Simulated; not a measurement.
# hypothetical RbGdBr3: parallel and opposed starts, part 2 of 2

Does hypothetical RbGdBr3 prefer parallel or opposed moments?

Plane-wave spin-polarised DFT; first run at PBE with U = 6 eV on Gd f; each input names its own settings.

So far, largest site moment (μB): step 4 (run 1 (ferro +)) 7.38.

In doubt: couplings from runs with rigid moments are approximate, which bears on exchange couplings and what follows from them.

## Step 5: Run 2 (antiferro q=(0,0,1/2) +−)

Level of this step: PBE with U = 6 eV on Gd f; plane-wave spin-polarised DFT, collinear, default PAW files, self-consistent single point.

Wavevectors q are in fractions of the reciprocal vectors of the first cell as typed.

Now an order with opposed moments, at the same cutoff and smearing.

The cell is doubled to 10 atoms to hold this order.

input.yaml

```yaml
crystal:
  lattice:
    - [5.75167241, 0.0, 0.0]
    - [0.0, 5.75167241, 0.0]
    - [0.0, 0.0, 11.50334482]
  atoms:
    - { symbol: Rb, position: [0.0, 0.0, 0.0] }
    - { symbol: Rb, position: [0.0, 0.0, 0.5] }
    - { symbol: Gd, position: [0.5, 0.5, 0.25], spin: 7.0 }
    - { symbol: Gd, position: [0.5, 0.5, 0.75], spin: -7.0 }
    - { symbol: Br, position: [0.5, 0.5, 0.0] }
    - { symbol: Br, position: [0.5, 0.5, 0.5] }
    - { symbol: Br, position: [0.5, 0.0, 0.25] }
    - { symbol: Br, position: [0.5, 0.0, 0.75] }
    - { symbol: Br, position: [0.0, 0.5, 0.25] }
    - { symbol: Br, position: [0.0, 0.5, 0.75] }
magnetization:
  spin_polarized: true
kpoints:
  mp_grid: { grid: [4, 4, 2] }
hamiltonian:
  xc: pbe
  hubbard: { sites: [{ species: Gd, l: f, u_eff: 6.0 }] }
scf:
  occupations: { method: fermi_dirac, width: 0.05 }
  lower_state_search: "off"
checkpoint:
  write: ground.run
  compress: false
  write_wavefunctions: false
  write_every: 100000
```

Run with:

```console
> dft run input.yaml --threads 2 --pin off --max-ram 5120MiB --backend cpu --events-out ev --progress --plain --runs-dir out
```

Numbers of over 12 decimals in the logs are rounded to 6 here.

Output:

```text
[...]
Crystal: 10 atoms, lattice volume = 380.551 Å³
Basis set: ecut = 420 eV, 7507 PW (Γ)
Bands: 66, of which v1, the nominal top of the filled ones, is band 48 counted from 1 (47 counted from 0)
Symmetry: 16 space group operations
[...]
k-points: 12 of 32
[...]
Starting moments: Σ|m| = 14 μB on 2 of 10 sites
Starting magnetic order: antiferromagnet; a translation exchanges its spin sublattices: spin-degenerate at every k-point
[...]
SCF iter   1: F=—  HF=-41916.804682 eV  |F-HF|=—  |Δ(HF+E_count)|=         —  Δρ=8.85e-2 (↑8.85e-2 ↓8.85e-2)  dr2=9.51e1  dr2_m=1.33e1  M=0.000 μB ∫|m|=11.353 μB  β_m=0.30  ethr=3.10e-3  ⟨swp⟩=6.6  Hψ=3162  notcnv=0  defer=25
[...]
SCF iter  17: F=-41913.990880 eV  HF=-41913.990880 eV  |F-HF|=2.20e-8  |Δ(HF+E_count)|=   7.60e-8  Δρ=1.21e-6 (↑1.21e-6 ↓1.21e-6)  dr2=5.66e-8  dr2_m=4.48e-10  M=0.000 μB ∫|m|=15.868 μB  ethr=1.04e-10  ⟨swp⟩=12.5  Hψ=3500  notcnv=0
SCF 1 converged in 17 iterations: F = -41913.990880 eV  dr2 = 5.66e-8
[...]
SCF converged after 17 iterations
Magnetization: 0.0000 μB (48.0000 up, 48.0000 down)
Absolute magnetization: 15.8682 μB (∫|ρ↑−ρ↓|, with the PAW one-centre terms)
[...]
Per-site moments (μB) at R_I (Å): [(2.256131326646571e-17, 1.677657), (-2.160072297814985e-17, 1.677657), (7.341646, 1.186282), (-7.341646, 1.186282), (-6.888729142928329e-16, 1.186282), (2.0961237142335574e-16, 1.186282), (-0.010389, 1.186282), (0.010389, 1.186282), (-0.010389, 1.186282), (0.010389, 1.186282)]
Free energy (F): -41913.990880 eV
[...]
Internal energy: -41913.943380 eV  (E = F + TS)
E sigma→0 (E₀):  -41913.967130 eV
Entropy (-TS):   -0.047500 eV (-4.750 meV/atom)
Fermi energy:    6.889476 eV
[...]
Occupation matrices written to <dir>
```

Run time: 17 s. Hardware: 2 threads of Arm Neoverse V2, shared host; peak memory 1 GiB.

Site moment by atom:

| atom | site moment (μB) |
| --- | --- |
| Rb1 | 0.00 |
| Rb2 | 0.00 |
| Gd3 | 7.34 |
| Gd4 | -7.34 |
| Br5 | 0.00 |
| Br6 | 0.00 |
| Br7 | -0.01 |
| Br8 | 0.01 |
| Br9 | -0.01 |
| Br10 | 0.01 |

The run ends antiferromagnetic, with moments up to 7.34 μB, 5.59 meV an atom above the first run in free energy.

## Step 6: Order 3, typed as antiferro q=(1/2,1/2,1/2) +−

The density is converged from the given moments; the state reached depends on that start.

This order needs a doubled cell of 10 atoms.

This run holds the same structure in another cell (a 5.752 → 11.503 Å, b 5.752 → 8.134 Å, c 11.503 → 8.134 Å, α 90.0 → 60.0°, β 90.0 → 45.0°, γ 90.0 → 45.0°).

input.yaml, the sections that differ from step 5:

```yaml
crystal:
  lattice:
    - [11.50334482, 0.0, 0.0]
    - [5.75167241, 5.75167241, 0.0]
    - [5.75167241, 0.0, 5.75167241]
  atoms:
    - { symbol: Rb, position: [0.0, 0.0, 0.0] }
    - { symbol: Rb, position: [0.5, 0.0, 0.0] }
    - { symbol: Gd, position: [0.75, 0.5, 0.5], spin: 7.0 }
    - { symbol: Gd, position: [0.25, 0.5, 0.5], spin: -7.0 }
    - { symbol: Br, position: [0.0, 0.5, 0.0] }
    - { symbol: Br, position: [0.5, 0.5, 0.0] }
    - { symbol: Br, position: [0.0, 0.0, 0.5] }
    - { symbol: Br, position: [0.5, 0.0, 0.5] }
    - { symbol: Br, position: [0.5, 0.5, 0.5] }
    - { symbol: Br, position: [0.0, 0.5, 0.5] }
kpoints:
  mp_grid: { grid: [2, 4, 4] }
# magnetization, hamiltonian, scf, checkpoint: as in step 5
```

Output:

```text
[...]
Crystal: 10 atoms, lattice volume = 380.551 Å³
Basis set: ecut = 420 eV, 7391 PW (Γ)
Bands: 66, of which v1, the nominal top of the filled ones, is band 48 counted from 1 (47 counted from 0)
Symmetry: 48 space group operations
[...]
k-points: 6 of 32
[...]
Starting moments: Σ|m| = 14 μB on 2 of 10 sites
[...]
Free energy (F): -41913.792302 eV
[...]
Internal energy: -41913.678162 eV  (E = F + TS)
E sigma→0 (E₀):  -41913.735232 eV
Entropy (-TS):   -0.114140 eV (-11.414 meV/atom)
Fermi energy:    6.941582 eV
[...]
Occupation matrices written to <dir>
[key lines of the parts left out:]
SCF converged after 15 iterations
Magnetization: 0.0000 μB (48.0000 up, 48.0000 down)
```

The job ended after 10 s (2 threads; peak memory 1 GiB).

Site moment by atom:

| atom | site moment (μB) |
| --- | --- |
| Rb1 | 0.00 |
| Rb2 | 0.00 |
| Gd3 | 7.25 |
| Gd4 | -7.25 |
| Br5 | 0.00 |
| Br6 | 0.00 |
| Br7 | 0.00 |
| Br8 | 0.00 |
| Br9 | 0.00 |
| Br10 | 0.00 |

The run ends antiferromagnetic, with moments up to 7.25 μB, 25.4 meV an atom above the first run in free energy.

## Step 7: Order 4, typed as antiferro q=(0,1/2,1/2) +−

The density is converged from the given moments; the state reached depends on that start.

This order needs a doubled cell of 10 atoms.

This run holds the same structure in another cell (a 11.503 → 5.752 Å, b 8.134 → 11.503 Å, α 60.0 → 45.0°, β 45.0 → 90.0°, γ 45.0 → 90.0°).

input.yaml, the sections that differ from step 6:

```yaml
crystal:
  lattice:
    - [5.75167241, 0.0, 0.0]
    - [0.0, 11.50334482, 0.0]
    - [0.0, 5.75167241, 5.75167241]
  atoms:
    - { symbol: Rb, position: [0.0, 0.0, 0.0] }
    - { symbol: Rb, position: [0.0, 0.5, 0.0] }
    - { symbol: Gd, position: [0.5, 0.0, 0.5], spin: 7.0 }
    - { symbol: Gd, position: [0.5, 0.5, 0.5], spin: -7.0 }
    - { symbol: Br, position: [0.5, 0.25, 0.0] }
    - { symbol: Br, position: [0.5, 0.75, 0.0] }
    - { symbol: Br, position: [0.5, 0.75, 0.5] }
    - { symbol: Br, position: [0.5, 0.25, 0.5] }
    - { symbol: Br, position: [0.0, 0.0, 0.5] }
    - { symbol: Br, position: [0.0, 0.5, 0.5] }
kpoints:
  mp_grid: { grid: [4, 2, 4] }
# magnetization, hamiltonian, scf, checkpoint: as in step 6
```

Output:

```text
[...]
Crystal: 10 atoms, lattice volume = 380.551 Å³
Basis set: ecut = 420 eV, 7419 PW (Γ)
Bands: 66, of which v1, the nominal top of the filled ones, is band 48 counted from 1 (47 counted from 0)
Symmetry: 16 space group operations
[...]
k-points: 12 of 32
[...]
Starting moments: Σ|m| = 14 μB on 2 of 10 sites
[...]
Free energy (F): -41913.905921 eV
[...]
Internal energy: -41913.825816 eV  (E = F + TS)
E sigma→0 (E₀):  -41913.865869 eV
Entropy (-TS):   -0.080105 eV (-8.011 meV/atom)
Fermi energy:    6.920847 eV
[...]
Occupation matrices written to <dir>
[key lines of the parts left out:]
SCF converged after 15 iterations
Magnetization: 0.0000 μB (48.0000 up, 48.0000 down)
```

Elapsed: 16 s, on 2 threads; peak memory 1.1 GiB; 31 s of CPU time.

The run ends antiferromagnetic, with moments up to 7.30 μB, 14.1 meV an atom above the first run in free energy.

## Step 8: The states side by side

Lowest of the starts tried; no proof of the ground state. Ranking, by row:

| typed order | final state | order kept | energy over the lowest (meV an atom) | energy (meV a magnetic atom) | largest moment (μB) | net moment (μB a cell) | atoms |
| --- | --- | --- | --- | --- | --- | --- | --- |
| ferro + | ferromagnetic | yes | 0 | 0 | 7.385 | 7.968 | 5 |
| antiferro q=(0,0,1/2) +- | antiferromagnetic | yes | 5.592 | 27.96 | 7.342 | 0 | 10 |
| antiferro q=(0,1/2,1/2) +- | antiferromagnetic | yes | 14.09 | 70.44 | 7.296 | 0 | 10 |
| antiferro q=(1/2,1/2,1/2) +- | antiferromagnetic | yes | 25.45 | 127.2 | 7.247 | 0 | 10 |

## Step 9: Do the couplings give these energies?

Couplings from a run on the lowest state (rigid moments), for some of the shells:

| pair | distance (Å) | mean J (meV) | range within the shell (meV) |
| --- | --- | --- | --- |
| Gd–Gd | 5.75 | 7.90 | 0 |
| Gd–Gd | 8.13 | -0.320 | 0 |

With E = −Σ J e·e over ordered pairs, summed pair by pair out to 9.96 Å, the orders cost (meV a magnetic atom):

| typed order | self-consistent | from the couplings |
| --- | --- | --- |
| ferro + | 0.0 | 0.0 |
| antiferro q=(0,0,1/2) +- | 28.0 | 25.8 |
| antiferro q=(0,1/2,1/2) +- | 70.4 | 58.1 |
| antiferro q=(1/2,1/2,1/2) +- | 127.2 | 94.1 |

## Step 10: What came out

| Property | Result |
| --- | --- |
| lowest state found | ferromagnetic (typed ferro +) |
| largest site moment in that state | 7.38 μB |
| net moment a cell in that state | 7.97 μB |
| next state | antiferromagnetic, 28.0 meV a magnetic atom higher |

**Reading.** Of the runs that finished, the ferromagnetic state from the start «ferro +» lies lowest, with moments up to 7.38 μB, 28 meV a magnetic atom below the next, an antiferromagnetic state. The moments on Gd change by no more than 2 % between the orders, so they keep their size. The couplings rank the orders as the self-consistent runs do; the largest miss is 33.1 meV, on an order at 127 meV. These are free energies at a smearing of 0.05 eV. Over both relaxations the volume changed by +13.1 %. The shortest Gd–Gd distance went from 5.52 to 5.75 Å.

What this leaves open: Only free energies at a smearing of 0.05 eV are compared; with states at the Fermi level the differences shift at zero width. Only the starts of this study were tried, which is no proof of the ground state: further patterns and wavevectors are not in the ranking. The program's own search for lower states was off in the run that this rests on. The 4f shell is half filled, so it carries no orbital moment to first order.

[Logs and program files are shortened in this print: banners, set-up blocks, solver, clock and traceback lines can be left out without a mark of their own.]

[Logs are printed without paths, hosts, clocks, repeated set-up lines and the standing remarks that a program may print on its own settings, such as how far it seeks lower states.]

[Hosts, paths, dates, database ids (printed as entryN), source tags and the programs' standing remarks are cut or masked in the printed files.]

[Where a cell is said to come from a database of computed structures, the database is the Materials Project.]
